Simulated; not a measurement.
# Si3NiP4 (I-42m): the gap up the ladder of methods

Aim: the gap of Si3NiP4 (I-42m) at several levels of theory on one structure, with the time that each takes.

Calculated with an electronic-structure code; density functionals, hybrids and G0W0, plane waves, PAW.

This is a report of a sequence of runs, with most program output left out.

In doubt: one-shot GW on d or f shells is unsure (steps 5, 6, 7), so the values of those runs are not to be relied on; masses and optical values from hybrid runs of this build are listed as unsure (steps 6, 7), which bears on the screening that GW takes from such a start.

## (1) The starting structure

Symmetry: I-42m, No. 121, tetragonal system. Conventional cell: a = 5.160 Å, b = 5.160 Å, c = 10.350 Å, α = 90.00°, β = 90.00°, γ = 90.00°. Nearest to Si lie 4 P at 2.24 Å. Si has 4 P at 2.28 Å nearest. Nearest to Ni lie 4 P at 2.16 Å. Nearest to P lie 1 Ni at 2.16 Å and 3 Si at 2.24 to 2.28 Å. Farther neighbours are not listed.

The cell and positions come from the Crystallography Open Database and are kept as given unless a step says otherwise. The default PAW set here is soft_2. Its files were made with PBE.

## (2) LDA on the 6×6×6 mesh

Levels along a band path and on the mesh show where this functional puts the band edges.

This step: DFT, LDA, plane waves, PAW.

Input file input.yaml:

```yaml
crystal:
  lattice:
    - [-2.5799, 2.5799, 5.175]
    - [2.5799, -2.5799, 5.175]
    - [2.5799, 2.5799, -5.175]
  atoms:
    - { symbol: Si, position: [0.5, 0.5, 0.0] }
    - { symbol: Si, position: [0.25, 0.75, 0.5] }
    - { symbol: Si, position: [0.75, 0.25, 0.5] }
    - { symbol: Ni, position: [0.0, 0.0, 0.0] }
    - { symbol: P, position: [0.6386, 0.1242, 0.0] }
    - { symbol: P, position: [0.8758, 0.8758, 0.5144] }
    - { symbol: P, position: [0.1242, 0.6386, 0.0] }
    - { symbol: P, position: [0.3614, 0.3614, 0.4856] }
kpoints:
  mp_grid: { grid: [6, 6, 6] }
  band_path:
    path:
      - [[0.0, 0.0, 0.0], [0.0, 0.0, 0.5], [0.25, 0.25, 0.25], [0.0, 0.5, 0.0], [0.0, 0.0, 0.0], [0.5, 0.5, -0.5], [0.31213339, 0.68786661, -0.31213339]]
      - [[-0.31213339, 0.31213339, 0.31213339], [0.0, 0.0, 0.0]]
      - [[0.0, 0.0, 0.5], [-0.12426678, 0.12426678, 0.5]]
      - [[0.5, 0.5, -0.12426678], [0.5, 0.5, -0.5]]
    npoints: 10
hamiltonian:
  xc: lda
scf:
  occupations: { method: fermi_dirac, width: 0.02 }
  n_extra_bands: 6
output:
  eigenvalues: true
  write_density: true
  write_potential: true
  elf: true
  volumetric_format: npy
```

The run is started by

```bash
$ dft run input.yaml --threads 3 --pin off --max-ram 92160MiB --backend cuda --events-out ev --progress --plain --runs-dir out --devices 1 --max-vram 13GiB
```

It took 8.3 s on 1 × NVIDIA H100 80GB HBM3 (shared by 6 runs) with 3 threads of AMD EPYC 7R13 (Zen 3), shared host; peak memory 0.93 GiB.

Numbers from this step:

```yaml
filled_bands: 25
gap: 0.2932 eV
valence_top_at: Γ
conduction_bottom_at: k = (0.350, 0.350, -0.350)
least_direct_gap: 0.5000 eV
```

Over mesh and path the gap is 0.293 eV, from k = Γ to k = (0.350, 0.350, -0.350). The least direct gap found is 0.500 eV, at k = Γ.

## (3) HSE06 on the 4×4×4 mesh

HSE06 mixes in a quarter of exact exchange at short range.

This step: DFT, HSE06, plane waves, PAW.

input.yaml, the sections that differ from step 2:

```yaml
kpoints:
  mp_grid: { grid: [4, 4, 4] }
  band_path:
    path:
      - [0.0, 0.0, 0.0]
      - [0.0, 0.0, 0.5]
      - [0.25, 0.25, 0.25]
      - [0.0, 0.5, 0.0]
      - [0.5, 0.5, -0.5]
      - [0.31213339, 0.68786661, -0.31213339]
      - [-0.31213339, 0.31213339, 0.31213339]
      - [-0.12426678, 0.12426678, 0.5]
      - [0.35, 0.35, -0.35]
    npoints: 1
hamiltonian:
  xc: hse06
scf:
  occupations: { method: fixed }
  n_extra_bands: 6
# crystal, output: as in step 2
```

It took 32 s on 1 × NVIDIA H100 80GB HBM3 (shared by 6 runs) with 3 threads; peak memory 1.4 GiB.

This step gave:

```yaml
gap: 0.9305 eV
valence_top_at: Γ
conduction_bottom_at: k = (0.250, 0.250, -0.250)
least_direct_gap: 1.015 eV
exact_exchange_fraction: 0.25
```

Over mesh and listed points the gap is 0.931 eV, from k = Γ to k = (0.250, 0.250, -0.250). The least direct gap found is 1.015 eV, at k = Γ. HSE06 against LDA: 0.931 − 0.293 = +0.638 eV. The runs also differ in mesh (6×6×6 and 4×4×4) and occupations, and the conduction bottom lies at another k point, so how much of this comes from the functional alone is not known. The program's warnings for this run: metallic iterate.

## (4) PBE0 on the 4×4×4 mesh

PBE0 mixes in a quarter of exact exchange at all distances.

This step: DFT, PBE0, plane waves, PAW.

input.yaml: that of step 3 with these lines changed.

```diff
@@ -29,3 +29,3 @@
 hamiltonian:
-  xc: hse06
+  xc: pbe0
 scf:
@@ -35,5 +35 @@
   eigenvalues: true
-  write_density: true
-  write_potential: true
-  elf: true
-  volumetric_format: npy
```

Elapsed: 32 s, on 1 × NVIDIA H100 80GB HBM3 (shared by 6 runs) with 3 threads; peak memory 1.4 GiB; 57 s of CPU time.

Numbers from this step:

```
gap                     : 1.589 eV
valence top at          : Γ
conduction bottom at    : k = (0.250, 0.250, -0.250)
least direct gap        : 1.663 eV
exact-exchange fraction : 0.25
```

Over mesh and listed points the gap is 1.589 eV, from k = Γ to k = (0.250, 0.250, -0.250). The least direct gap found is 1.663 eV, at k = Γ. PBE0 against HSE06: 1.589 − 0.931 = +0.658 eV, with the same mesh, files and cutoff, and both edges at the same k points.

## (5) G0W0@LDA, 4×4×4 mesh, 1091 empty bands, screening to 230 eV

G0W0 replaces the xc potential by a self-energy built once from the orbitals of the start. Levels are corrected in the window of bands that the input names, at points of the mesh.

This step: G0W0 on LDA, plane waves, PAW.

Input file input.yaml:

```yaml
crystal:
  lattice:
    - [-2.5799, 2.5799, 5.175]
    - [2.5799, -2.5799, 5.175]
    - [2.5799, 2.5799, -5.175]
  atoms:
    - { symbol: Si, position: [0.5, 0.5, 0.0] }
    - { symbol: Si, position: [0.25, 0.75, 0.5] }
    - { symbol: Si, position: [0.75, 0.25, 0.5] }
    - { symbol: Ni, position: [0.0, 0.0, 0.0] }
    - { symbol: P, position: [0.6386, 0.1242, 0.0] }
    - { symbol: P, position: [0.8758, 0.8758, 0.5144] }
    - { symbol: P, position: [0.1242, 0.6386, 0.0] }
    - { symbol: P, position: [0.3614, 0.3614, 0.4856] }
kpoints:
  mp_grid: { grid: [4, 4, 4] }
hamiltonian:
  xc: lda
scf:
  occupations: { method: fixed }
gw:
  n_empty_bands: 1091
  ecut_chi: 230.0
  qp_bands: [v2, c2]
  qp_kpoints: band_edges
  screening: { model: contour_deformation }
```

The job ended after 3.1 min (1 × NVIDIA H100 80GB HBM3 (shared by 6 runs) with 3 threads; peak memory 4.6 GiB; 5.4 min of CPU time).

This step gave:

| Item | Value |
| --- | --- |
| bands summed | 1116 |
| RPA ε∞ on this mesh (eigenvalues) | 18.86, 18.86, 20.52 |
| plane waves in the screening matrix | 1065 |
| G0W0 gap over the corrected points | 0.4952 eV |
| k of the valence top | 0, 0, 0 |
| k of the conduction bottom | -0.5, -0.5, -0.5 |
| starting gap on the mesh | 0.2940 eV |
| Z at the valence top | 0.7158 |
| Z at the conduction bottom | 0.7570 |
| least direct G0W0 gap over the corrected points | 0.8082 eV |

Over 10 of 13 irreducible mesh points the G0W0 gap is 0.495 eV, from k = Γ to k = (-0.500, -0.500, -0.500). The LDA gap of this run on the mesh is 0.294 eV. The two states that bound the G0W0 gap lie that far apart at the start, so the correction of the gap is 0.495 − 0.294 = +0.201 eV.

## (6) G0W0@HSE06, 4×4×4 mesh, 1091 empty bands, screening to 230 eV

This step: G0W0 on HSE06, plane waves, PAW.

input.yaml: that of step 5 with these lines changed.

```diff
@@ -17,3 +17,3 @@
 hamiltonian:
-  xc: lda
+  xc: hse06
 scf:
```

Elapsed: 3.8 min, on 1 × NVIDIA H100 80GB HBM3 (shared by 6 runs) with 3 threads; peak memory 4.7 GiB; 4.7 min of CPU time.

This step gave:

| Property | Result |
| --- | --- |
| bands summed | 1116 |
| RPA ε∞ on this mesh (eigenvalues) | 11.65, 11.65, 12.49 |
| plane waves in the screening matrix | 1065 |
| G0W0 gap over the corrected points | 0.5848 eV |
| k of the valence top | 0, 0, 0 |
| k of the conduction bottom | -0.5, -0.5, -0.5 |
| starting gap on the mesh | 0.9305 eV |
| Z at the valence top | 0.7506 |
| Z at the conduction bottom | 0.7880 |
| least direct G0W0 gap over the corrected points | 0.9450 eV |

Over all 13 irreducible mesh points the G0W0 gap is 0.585 eV, from k = Γ to k = (-0.500, -0.500, -0.500). The HSE06 gap of this run on the mesh is 0.931 eV. Other states bound it: the two that bound the G0W0 gap lie 0.943 eV apart in HSE06, so state for state the correction is 0.585 − 0.943 = −0.358 eV, while gap against gap it is 0.585 − 0.931 = −0.346 eV. G0W0@HSE06 against G0W0@LDA with 1116 bands: 0.585 − 0.495 = +0.090 eV, with the same mesh, files and cutoffs, and both edges at the same k points. The program's warnings for this run: metallic iterate.

## (7) G0W0@PBE0, 4×4×4 mesh, 1091 empty bands, screening to 230 eV

This step: G0W0 on PBE0, plane waves, PAW.

input.yaml: that of step 6 with these lines changed.

```diff
@@ -17,3 +17,3 @@
 hamiltonian:
-  xc: hse06
+  xc: pbe0
 scf:
```

The job ended after 6.8 min (1 × NVIDIA H100 80GB HBM3 (shared by 6 runs) with 3 threads; peak memory 4.5 GiB).

Numbers from this step:

```
bands summed                                    : 1116
RPA ε∞ on this mesh (eigenvalues)               : 9.748, 9.748, 10.31
plane waves in the screening matrix             : 1065
G0W0 gap over the corrected points              : 0.7531 eV
k of the valence top                            : 0, 0, 0
k of the conduction bottom                      : -0.5, -0.5, -0.5
starting gap on the mesh                        : 1.589 eV
Z at the valence top                            : 0.7677
Z at the conduction bottom                      : 0.8025
least direct G0W0 gap over the corrected points : 1.063 eV
```

Over all 13 irreducible mesh points the G0W0 gap is 0.753 eV, from k = Γ to k = (-0.500, -0.500, -0.500). The PBE0 gap of this run on the mesh is 1.589 eV. Other states bound it: the two that bound the G0W0 gap lie 1.601 eV apart in PBE0, so state for state the correction is 0.753 − 1.601 = −0.848 eV, while gap against gap it is 0.753 − 1.589 = −0.836 eV. G0W0@PBE0 against G0W0@HSE06 with 1116 bands: 0.753 − 0.585 = +0.168 eV, with the same mesh, files and cutoffs, and both edges at the same k points. The program's warnings for this run: coarse exchange mesh.

## (8) The ladder

Each gap is the least one over the points named; times are wall times on shared hosts, not benchmarks. A G0W0 time includes the run's own self-consistent start. Runs with listed points see these and the mesh alone, so an edge that moves elsewhere is missed. Rows marked * are further runs, not shown as steps, whose inputs differ from the G0W0 step on the same start in the columns given; solver thresholds can differ too.

```
     level   mesh       files, cutoff  bands summed, screening                            points  gap (eV)  valence top         conduction bottom  least direct gap (eV)     time
       LDA  6×6×6  soft_2 PAW, 420 eV                        -                     mesh and path     0.293            Γ    (0.350, 0.350, -0.350)                  0.500    8.3 s
     HSE06  4×4×4  soft_2 PAW, 420 eV                        -            mesh and listed points     0.931            Γ    (0.250, 0.250, -0.250)                  1.015     32 s
      PBE0  4×4×4  soft_2 PAW, 420 eV                        -            mesh and listed points     1.589            Γ    (0.250, 0.250, -0.250)                  1.663     32 s
 G0W0@LDA*  4×4×4  soft_2 PAW, 420 eV               204, 69 eV  10 of 13 irreducible mesh points     0.445            Γ  (-0.500, -0.500, -0.500)                  0.744     19 s
 G0W0@LDA*  4×4×4  soft_2 PAW, 420 eV              532, 138 eV  10 of 13 irreducible mesh points     0.468            Γ  (-0.500, -0.500, -0.500)                  0.792     41 s
  G0W0@LDA  4×4×4  soft_2 PAW, 420 eV             1116, 230 eV  10 of 13 irreducible mesh points     0.495            Γ  (-0.500, -0.500, -0.500)                  0.808  3.1 min
G0W0@HSE06  4×4×4  soft_2 PAW, 420 eV             1116, 230 eV    all 13 irreducible mesh points     0.585            Γ  (-0.500, -0.500, -0.500)                  0.945  3.8 min
 G0W0@PBE0  4×4×4  soft_2 PAW, 420 eV             1116, 230 eV    all 13 irreducible mesh points     0.753            Γ  (-0.500, -0.500, -0.500)                  1.063  6.8 min
```

## (9) Results

```json
{"LDA, over mesh and path": "0.293 eV", "HSE06, over mesh and listed points": "0.931 eV", "PBE0, over mesh and listed points": "1.589 eV", "G0W0@LDA (1116 bands, 4×4×4), over 10 of 13 irreducible mesh points": "0.495 eV", "G0W0@HSE06, over all 13 irreducible mesh points": "0.585 eV", "G0W0@PBE0, over all 13 irreducible mesh points": "0.753 eV", "known limits": "finite bands, screening cutoff and k mesh; no spin-orbit coupling in G0W0; no spin polarisation"}
```

In words: The rows run from 0.293 eV (LDA) to 1.589 eV (PBE0). They differ in mesh, bands and screening cutoff of G0W0 and the points over which the gap was sought as well as in level, so only pairs that share these are like for like. PBE0 against HSE06: 1.589 − 0.931 = +0.658 eV, with the same mesh, files and cutoff, and both edges at the same k points. G0W0@HSE06 against G0W0@LDA with 1116 bands: 0.585 − 0.495 = +0.090 eV, with the same mesh, files and cutoffs, and both edges at the same k points. G0W0@PBE0 against G0W0@HSE06 with 1116 bands: 0.753 − 0.585 = +0.168 eV, with the same mesh, files and cutoffs, and both edges at the same k points. G0W0@LDA (1116 bands, 4×4×4) moves the gap of its own start on the mesh by 0.495 − 0.294 = +0.201 eV, between the same two levels. Over mesh and path, LDA puts the conduction bottom at k = (0.350, 0.350, -0.350), which is no corrected point. The start's gap on the mesh of the G0W0 run, 0.294 eV, is no wider than the 0.293 eV found there (the runs differ in mesh (6×6×6 and 4×4×4) and occupations), so it is not shown that this mesh misses an edge. Levels at other points were not corrected, so a lower G0W0 gap elsewhere in the zone is not ruled out. G0W0@HSE06 moves the gap of its own start on the mesh by 0.585 − 0.931 = −0.346 eV, with other states at the edges (they lie 0.943 eV apart at the start). Both edges that HSE06 shows over mesh and listed points lie at k points where levels were corrected. G0W0 has the conduction bottom at another k point than that. Levels at other points were not corrected, so a lower G0W0 gap elsewhere in the zone is not ruled out. G0W0@PBE0 moves the gap of its own start on the mesh by 0.753 − 1.589 = −0.836 eV, with other states at the edges (they lie 1.601 eV apart at the start). Both edges that PBE0 shows over mesh and listed points lie at k points where levels were corrected. G0W0 has the conduction bottom at another k point than that. Levels at other points were not corrected, so a lower G0W0 gap elsewhere in the zone is not ruled out. For G0W0@LDA: from 204 bands and 69 eV to 1116 bands and 230 eV the gap moves by 0.495 − 0.445 = +0.050 eV (rung by rung 0.445, 0.468, 0.495 eV); bands and screening cutoff rise together, so their parts are not told apart. A line in one over the bands through the two highest rungs gives 0.495 + (0.495 − 0.468) × 532 / (1116 − 532) = 0.520 eV, and through the pair below 0.468 + (0.468 − 0.445) × 204 / (532 − 204) = 0.482 eV. The two differ by 0.038 eV, not under the 0.030 eV asked, so the law does not hold well over these rungs and the limit is not known. The other G0W0 rows are shown at one basis each (1116 bands), so their distance from the limit is not known here. For G0W0@HSE06: the program's warnings for this run: metallic iterate. For G0W0@PBE0: the program's warnings for this run: coarse exchange mesh. The G0W0 runs are scalar-relativistic. The runs have no spin polarisation, and the cell holds Ni; whether a magnetic state lies lower is not shown here. Where d states form a band edge, one-shot GW is known to depend on its start; the orbital character of the edges was not analysed here. No pair of G0W0 runs that differ in the mesh alone is shown (4×4×4 is a supercell whose nearest images lie 21 Å apart), so the error from the mesh is not known here. G0W0@LDA runs of this series with other atomic data on the same mesh, not shown as steps, give 0.561 eV (hard PAW, 920 eV, 1642 bands, screening to 299 eV); where bands and cutoffs differ too, the part of the files is not isolated.

[Paths, hosts, dates, memory and timing lines, banners, echoed tables and standing remarks are left out of the program output.]

[Logs are printed without paths, hosts, clocks, repeated set-up lines and the standing remarks that a program may print on its own settings, such as how far it seeks lower states.]

[Runs of the session that timed out or met a known fault of the program may be left out.]

[Cells called generated may have been cut or substituted from an entry of the Crystallography Open Database or the Materials Project.]

[Hosts, paths, dates, database ids (printed as entryN), source tags and the programs' standing remarks are cut or masked in the printed files.]

[Where an RPA ε∞ is given, it is that of the G0W0 mesh and is not shown converged in it. Names of k-points follow the symmetry that the program found, which can be lower than the space group named. Band edges on a path are those of the sampled points; other points can move an edge, and change direct to indirect where valleys lie close.]

[Hybrid gaps are those of their k-mesh and are not shown converged in it.]
